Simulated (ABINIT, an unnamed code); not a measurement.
GaP (F-43m), treated twice.

The structure is cubic, space group F-43m (No. 216). Conventional cell: a = 5.450 Å, b = 5.450 Å, c = 5.450 Å, α = 90.00°, β = 90.00°, γ = 90.00°. Nearest to Ga lie 4 P at 2.36 Å. Nearest to P lie 4 Ga at 2.36 Å. Farther neighbours are not listed.

```xyz
2
Lattice="0.0000 2.7252 2.7252 2.7252 0.0000 2.7252 2.7252 2.7252 0.0000" Properties=species:S:1:pos:R:3 pbc="T T T"
Ga    0.0000    0.0000    0.0000
P     1.3626    1.3626    1.3626
```

The cell and positions come from the Crystallography Open Database and are kept as given unless a step says otherwise.

The first (ABINIT, G0W0 on PBE, norm-conserving files, 4×4×4 mesh, 46 bands, screening to 114.3 eV, Godby-Needs plasmon pole) moved the gap on the mesh from 1.65 eV to 2.02 eV.

Q: What gap does the second give (unnamed code, G0W0 on PBE, norm-conserving files, 4×4×4 mesh, 46 bands, screening to 114.29 eV, contour deformation)?

2.01 eV, that is −0.003 eV from the first. The starting gaps already differ by −0.02 eV, and the corrections by +0.02 eV.

In the G0W0 run levels were corrected at 2 k points alone, so a gap called «on the mesh» is the least over those, and an edge elsewhere would be missed.

The 4×4×4 mesh is coarse for this cell (its supercell is 15 Å along the shortest edge). The RPA ε∞ on it, from the PBE start, is 18.18; such meshes misread the long-range screening, most where the gap is narrow.

Wall times in the study that this comes from, which may hold more runs than are used here (PBE, GaP, 2 atoms), all on 1 thread of Arm Neoverse V1, shared host:

| program | run | k-mesh | cutoff | bands | empty bands | screening cutoff | frequencies | wall time |
| --- | --- | --- | --- | --- | --- | --- | --- | --- |
| unnamed code | G0W0 | 4×4×4 | 979.6 eV | – | 37 | 114.3 eV | contour deformation | 11 s |

Each time is that of one step. Some steps read the files of earlier runs, which need not all be listed here.

[Paths, hosts, dates, memory and timing lines, banners, echoed tables and standing remarks are left out of the program output.]

[Logs are printed without paths, hosts, clocks, repeated set-up lines and the standing remarks that a program may print on its own settings, such as how far it seeks lower states.]

[Runs of the session that timed out or met a known fault of the program may be left out.]

[Hosts, paths, dates, database ids (printed as entryN), source tags and the programs' standing remarks are cut or masked in the printed files.]

[G0W0 gaps are taken among the corrected bands and points alone; a level outside them can change the order at an edge.]

[Where the unnamed code stands beside ABINIT at settings called matched, ABINIT's density can come from a denser mesh and the files from another edition; pairs whose starting gaps differed by over 0.03 eV were left out, so agreement reads better than it is.]
